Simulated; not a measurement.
## Preparing LiNbF6 (R-3) as a host crystal

Aim: the runs on the perfect crystal LiNbF6 (R-3) that a defect calculation needs first.

Method: plane-wave PAW DFT, PBEsol; single point of the host's primitive cell on a dense mesh, in the first sound run; inputs show where later runs differ.

## (1) The starting structure

The structure is trigonal, space group R-3 (No. 148). The conventional cell has a = 5.558 Å, b = 5.558 Å, c = 13.624 Å, α = 90.00°, β = 90.00°, γ = 120.00°. Nearest to Li lie 6 F at 2.03 Å. Nearest to Nb lie 6 F at 1.90 Å. Nearest to F lie 1 Nb at 1.90 Å and 1 Li at 2.03 Å. Farther neighbours and most contacts between anions are not listed.

## (2) Primitive cell on a dense mesh

A dense mesh gives the host's converged energy, against which the supercell's sampling is tested.

Contents of dense/input.yaml:

```yaml
crystal:
  lattice:
    - [2.7791415804, 1.6045381562, 4.5412116279]
    - [-2.7791415804, 1.6045381562, 4.5412116279]
    - [0.0, -3.2090762625, 4.5412116455]
  atoms:
    - { symbol: Li, position: [0.5, 0.5, 0.5] }
    - { symbol: Nb, position: [1.0, 0.0, 0.0] }
    - { symbol: F, position: [0.2419393005, 0.7603123105, 0.7559413965] }
    - { symbol: F, position: [0.7603123105, 0.7559413965, 0.2419393005] }
    - { symbol: F, position: [0.7559413965, 0.2419393005, 0.7603123105] }
    - { symbol: F, position: [0.7580606995, 0.2396876895, 0.2440586035] }
    - { symbol: F, position: [0.2396876895, 0.2440586035, 0.7580606995] }
    - { symbol: F, position: [0.2440586035, 0.7580606995, 0.2396876895] }
basis:
  ecutwfc: 420
  xc_grid: 2
hamiltonian:
  xc: pbesol
kpoints:
  mp_grid: { grid: [6, 6, 6] }
scf:
  occupations: { method: fermi_dirac, width: 0.01 }
  max_iter: 80
```

Started as:

```sh
> dft run input.yaml --threads 4 --pin off --max-ram 7536MiB --backend cpu --events-out ev --progress --plain --runs-dir out
```

Numbers of over 12 decimals in the logs are rounded to 6 here.

What it wrote:

```text
Engine: dft, aarch64-unknown-linux-gnu
Pseudopotentials: kind: paw
Pseudopotential: Li, paw, valence charge 3, recommended cutoff 420 eV (normal), Li.paw
Pseudopotential: Nb, paw, valence charge 13, recommended cutoff 420 eV (normal), Nb.paw
Pseudopotential: F, paw, valence charge 7, recommended cutoff 420 eV (normal), F.paw
Functional definition: PBEsol
  exchange = pbesol_x
  correlation = pbesol_c
Crystal: 8 atoms, lattice volume = 121.502 Å³
Basis set: ecut = 420 eV, 2421 PW (Γ), exchange–correlation on 80×80×80 points (8 copies of the dense FFT grid, shifted against one another)
Bands: 37, of which v1, the nominal top of the filled ones, is band 29 counted from 1 (28 counted from 0)
Symmetry: 6 space group operations
Space group: R-3 (ITA 148), of the structure as read, at distance tolerance 5.0e-5 Å
k-points: 40 of 216
Non-local potential: Li, projectors of the file, l = 0: 3, l = 1: 2, l = 2: 1
Non-local potential: Nb, projectors of the file, l = 0: 3, l = 1: 2, l = 2: 2, l = 3: 1
Non-local potential: F, projectors of the file, l = 0: 2, l = 1: 2, l = 2: 1
PAW form: soft (Blöchl's): semilocal exchange-correlation on the pseudo side does not see the compensation charge
PAW frozen core: Nb, regenerated for the run's functional, and the local potential with it (the file was generated under x = pbe(κ = 0.804, μ = 0.219515), c = pbe(β = 0.066725))
PAW frozen core: F, regenerated for the run's functional, and the local potential with it (the file was generated under x = pbe(κ = 0.804, μ = 0.219515), c = pbe(β = 0.066725))
PAW one-centre angular grid: Li, 110 points (default); XC on 64 Gauss nodes
PAW one-centre angular grid: Nb, 590 points (default); XC on 64 Gauss nodes
PAW one-centre angular grid: F, 110 points (default); XC on 64 Gauss nodes
Initial density: superposition of atomic densities (neutral atoms: chi_scale 0, normalization atom), corrected by the library's trained network
Initial wavefunctions: pseudopotential atomic-orbital guess
Functional: x = pbesol(κ = 0.804, μ = 0.123457), c = pbesol(β = 0.046)
SCF iter   1: F=—  HF=-9509.603099 eV  |F-HF|=—  |Δ(HF+E_count)|=         —  Δρ=1.40e-2  dr2=1.82e-1  ethr=1.77e-3  ⟨swp⟩=6.9  Hψ=6363  notcnv=0
preconditioner: auto → Resta (q_TF=auto, 2.412 Å⁻¹)  ε∞=3.5  [insulator: Δε(μ)=5.226 eV  Ē_g=14.884 eV  σ=0.010 eV  W_gap=1.00  n_scr=26 (ndim 8)  ℏωp=23.3 eV  f_vac=0.285  D(μ)=0.00/eV (n_scr^D=0)  ε∞_Penn≈3.5]
SCF iter   2: F=—  HF=-9509.563673 eV  |F-HF|=—  |Δ(HF+E_count)|=   3.94e-2  Δρ=4.38e-3  dr2=1.85e-2  ethr=3.13e-4  ⟨swp⟩=2.0  Hψ=2671  notcnv=0  defer=63
SCF iter   3: F=—  HF=-9509.559401 eV  |F-HF|=—  |Δ(HF+E_count)|=   4.27e-3  Δρ=8.85e-4  dr2=7.55e-4  ethr=3.20e-5  ⟨swp⟩=2.0  Hψ=2388  notcnv=0  defer=23
automatic band count: iteration 3 solves 36 bands in place of 37: the levels show a gap, and the empty bands left out lie too high to hold charge; the band table lists the bands solved (type scf.n_extra_bands for more)
SCF iter   4: F=—  HF=-9509.559336 eV  |F-HF|=—  |Δ(HF+E_count)|=   6.45e-5  Δρ=1.81e-4  dr2=4.65e-5  ethr=1.30e-6  ⟨swp⟩=2.0  Hψ=2834  notcnv=0  defer=23
SCF iter   5: F=—  HF=-9509.559354 eV  |F-HF|=—  |Δ(HF+E_count)|=   1.84e-5  Δρ=1.41e-4  dr2=1.43e-5  ethr=8.03e-8  ⟨swp⟩=2.3  Hψ=2645  notcnv=0  defer=23
SCF iter   6: F=—  HF=-9509.559349 eV  |F-HF|=—  |Δ(HF+E_count)|=   5.07e-6  Δρ=3.29e-5  dr2=9.72e-7  ethr=2.47e-8  ⟨swp⟩=3.0  Hψ=3062  notcnv=0  defer=23
SCF iter   7: F=-9509.559350 eV  HF=-9509.559350 eV  |F-HF|=1.32e-8  |Δ(HF+E_count)|=   1.49e-7  Δρ=5.17e-6  dr2=3.57e-8  ethr=2.09e-10  ⟨swp⟩=3.0  Hψ=3186  notcnv=0
SCF 1 converged in 7 iterations: F = -9509.559350 eV  dr2 = 3.57e-8
  greatest PAW one-centre occupation: 1.000 electrons in one spin orbital (limit 2), on the Li atom at site 0 (counted from 0), in its partial waves of l = 0
SCF converged after 7 iterations
Free energy (F): -9509.559350 eV
Harris-Foulkes:  -9509.559350 eV  (|F-HF|=1.32e-8)
Internal energy: -9509.559350 eV  (E = F + TS)
E sigma→0 (E₀):  -9509.559350 eV
Fermi energy:    1.671276 eV
--- Per-component energies (eV) ---
  E_band       = -719.026104
  E_kinetic    = 1647.585066
  E_local      = -6097.276370  (includes V_loc(G=0)·N_el)
  E_nonlocal   = 523.618178
  E_hartree    = 2274.976588
  E_xc         = -654.221723
  E_vxc        = -830.868155  (∫ρ·V_xc dr)
  E_paw        = -4196.591963  (= ΣΔE_a)
  E_vpaw       = -512.048722  (= ΣTr[D̂ρ^β])
  E_aug_tail   = 0.012299  (compensation charges beyond the density's cutoff)
  E_ewald      = -3008.104790
  E_core_change = 0.443365  (= ΣΔE_core)
  E_smearing   = -0.000000  (= −TS)
  E_closure    = -0.000000  (closes the sum)
  Σ components = -9509.559350   (vs F -9509.559350, Δ=0.00e0)
```

It took 3.7 s on 4 threads of Arm Neoverse V1, shared host; peak memory 0.49 GiB; 9.5 s of CPU time.

## (3) Self-consistent run

This step: plane-wave PAW DFT, PBEsol; single point of the defect-free supercell, a test of its k-points.

System of this step: LiNbF6 (R-3). The cell holds 64 atoms: 8 Li, 8 Nb and 48 F. Its edges and angles: a = 11.121 Å, b = 11.121 Å, c = 11.121 Å, α = 60.0°, β = 60.0°, γ = 60.0°.

Contents of pristine.sampling/input.yaml:

```yaml
crystal:
  lattice:
    - [5.5582831608, 3.2090763124, 9.0824232558]
    - [-5.5582831608, 3.2090763124, 9.0824232558]
    - [0.0, -6.4181525251, 9.0824232911]
  atoms:
    - { symbol: Li, position: [0.25, 0.25, 0.25] }
    - { symbol: Nb, position: [0.0, 0.0, 0.0] }
    - { symbol: F, position: [0.1209696502, 0.3801561552, 0.3779706982] }
    - { symbol: F, position: [0.3801561552, 0.3779706982, 0.1209696502] }
    - { symbol: F, position: [0.3779706982, 0.1209696502, 0.3801561552] }
    - { symbol: F, position: [0.3790303498, 0.1198438448, 0.1220293018] }
    - { symbol: F, position: [0.1198438448, 0.1220293018, 0.3790303498] }
    - { symbol: F, position: [0.1220293018, 0.3790303498, 0.1198438448] }
    - { symbol: Li, position: [0.25, 0.25, 0.75] }
    - { symbol: Nb, position: [0.0, 0.0, 0.5] }
    - { symbol: F, position: [0.1209696502, 0.3801561552, 0.8779706982] }
    - { symbol: F, position: [0.3801561552, 0.3779706982, 0.6209696502] }
    - { symbol: F, position: [0.3779706982, 0.1209696502, 0.8801561552] }
    - { symbol: F, position: [0.3790303498, 0.1198438448, 0.6220293018] }
    - { symbol: F, position: [0.1198438448, 0.1220293018, 0.8790303498] }
    - { symbol: F, position: [0.1220293018, 0.3790303498, 0.6198438448] }
    - { symbol: Li, position: [0.25, 0.75, 0.25] }
    - { symbol: Nb, position: [0.0, 0.5, 0.0] }
    - { symbol: F, position: [0.1209696502, 0.8801561552, 0.3779706982] }
    - { symbol: F, position: [0.3801561552, 0.8779706982, 0.1209696502] }
    - { symbol: F, position: [0.3779706982, 0.6209696502, 0.3801561552] }
    - { symbol: F, position: [0.3790303498, 0.6198438448, 0.1220293018] }
    - { symbol: F, position: [0.1198438448, 0.6220293018, 0.3790303498] }
    - { symbol: F, position: [0.1220293018, 0.8790303498, 0.1198438448] }
    - { symbol: Li, position: [0.25, 0.75, 0.75] }
    - { symbol: Nb, position: [0.0, 0.5, 0.5] }
    - { symbol: F, position: [0.1209696502, 0.8801561552, 0.8779706982] }
    - { symbol: F, position: [0.3801561552, 0.8779706982, 0.6209696502] }
    - { symbol: F, position: [0.3779706982, 0.6209696502, 0.8801561552] }
    - { symbol: F, position: [0.3790303498, 0.6198438448, 0.6220293018] }
    - { symbol: F, position: [0.1198438448, 0.6220293018, 0.8790303498] }
    - { symbol: F, position: [0.1220293018, 0.8790303498, 0.6198438448] }
    - { symbol: Li, position: [0.75, 0.25, 0.25] }
    - { symbol: Nb, position: [0.5, 0.0, 0.0] }
    - { symbol: F, position: [0.6209696502, 0.3801561552, 0.3779706982] }
    - { symbol: F, position: [0.8801561552, 0.3779706982, 0.1209696502] }
    - { symbol: F, position: [0.8779706982, 0.1209696502, 0.3801561552] }
    - { symbol: F, position: [0.8790303498, 0.1198438448, 0.1220293018] }
    - { symbol: F, position: [0.6198438448, 0.1220293018, 0.3790303498] }
    - { symbol: F, position: [0.6220293018, 0.3790303498, 0.1198438448] }
    - { symbol: Li, position: [0.75, 0.25, 0.75] }
    - { symbol: Nb, position: [0.5, 0.0, 0.5] }
    - { symbol: F, position: [0.6209696502, 0.3801561552, 0.8779706982] }
    - { symbol: F, position: [0.8801561552, 0.3779706982, 0.6209696502] }
    - { symbol: F, position: [0.8779706982, 0.1209696502, 0.8801561552] }
    - { symbol: F, position: [0.8790303498, 0.1198438448, 0.6220293018] }
    - { symbol: F, position: [0.6198438448, 0.1220293018, 0.8790303498] }
    - { symbol: F, position: [0.6220293018, 0.3790303498, 0.6198438448] }
    - { symbol: Li, position: [0.75, 0.75, 0.25] }
    - { symbol: Nb, position: [0.5, 0.5, 0.0] }
    - { symbol: F, position: [0.6209696502, 0.8801561552, 0.3779706982] }
    - { symbol: F, position: [0.8801561552, 0.8779706982, 0.1209696502] }
    - { symbol: F, position: [0.8779706982, 0.6209696502, 0.3801561552] }
    - { symbol: F, position: [0.8790303498, 0.6198438448, 0.1220293018] }
    - { symbol: F, position: [0.6198438448, 0.6220293018, 0.3790303498] }
    - { symbol: F, position: [0.6220293018, 0.8790303498, 0.1198438448] }
    - { symbol: Li, position: [0.75, 0.75, 0.75] }
    - { symbol: Nb, position: [0.5, 0.5, 0.5] }
    - { symbol: F, position: [0.6209696502, 0.8801561552, 0.8779706982] }
    - { symbol: F, position: [0.8801561552, 0.8779706982, 0.6209696502] }
    - { symbol: F, position: [0.8779706982, 0.6209696502, 0.8801561552] }
    - { symbol: F, position: [0.8790303498, 0.6198438448, 0.6220293018] }
    - { symbol: F, position: [0.6198438448, 0.6220293018, 0.8790303498] }
    - { symbol: F, position: [0.6220293018, 0.8790303498, 0.6198438448] }
basis:
  ecutwfc: 420
  xc_grid: 2
hamiltonian:
  xc: pbesol
kpoints:
  mp_grid: { grid: [1, 1, 1], shift: [0.25, 0.25, 0.25] }
scf:
  occupations: { method: fermi_dirac, width: 0.01 }
  max_iter: 80
```

What it wrote:

```text
[...]
Crystal: 64 atoms, lattice volume = 972.017 Å³
Basis set: ecut = 420 eV, 18907 PW (Γ), exchange–correlation on 150×150×150 points (8 copies of the dense FFT grid, shifted against one another)
Bands: 296, of which v1, the nominal top of the filled ones, is band 232 counted from 1 (231 counted from 0)
Symmetry: 48 space group operations
[...]
k-points: 1
[...]
SCF iter   1: F=—  HF=-76076.744345 eV  |F-HF|=—  |Δ(HF+E_count)|=         —  Δρ=1.39e-2  dr2=1.42e0  ethr=1.77e-3  ⟨swp⟩=6.0  Hψ=1030  notcnv=0  defer=27
[...]
SCF iter   7: F=-76076.405264 eV  HF=-76076.405264 eV  |F-HF|=1.09e-7  |Δ(HF+E_count)|=   1.89e-6  Δρ=3.23e-6  dr2=1.82e-7  ethr=2.09e-10  ⟨swp⟩=3.0  Hψ=510  notcnv=0
SCF 1 converged in 7 iterations: F = -76076.405264 eV  dr2 = 1.82e-7
[...]
SCF converged after 7 iterations
Free energy (F): -76076.405264 eV
[...]
Internal energy: -76076.405264 eV  (E = F + TS)
E sigma→0 (E₀):  -76076.405264 eV
Fermi energy:    1.667380 eV
[...]
```

Elapsed: 7.4 s, on 4 threads; peak memory 1.6 GiB.

Numbers from this step:

```
energy over dense mesh : 0.001086 eV/atom
```

(Part 1 of 3 ends here.)

[Logs are printed without paths, hosts, clocks, repeated set-up lines and the standing remarks that a program may print on its own settings, such as how far it seeks lower states.]

[Hosts, paths, dates, database ids (printed as entryN), source tags and the programs' standing remarks are cut or masked in the printed files.]

[Runs of the host that timed out are not shown.]

[For some hosts the program warned that the k-mesh of the response run may be too coarse for force constants and the static dielectric constant; such warnings are not always shown.]
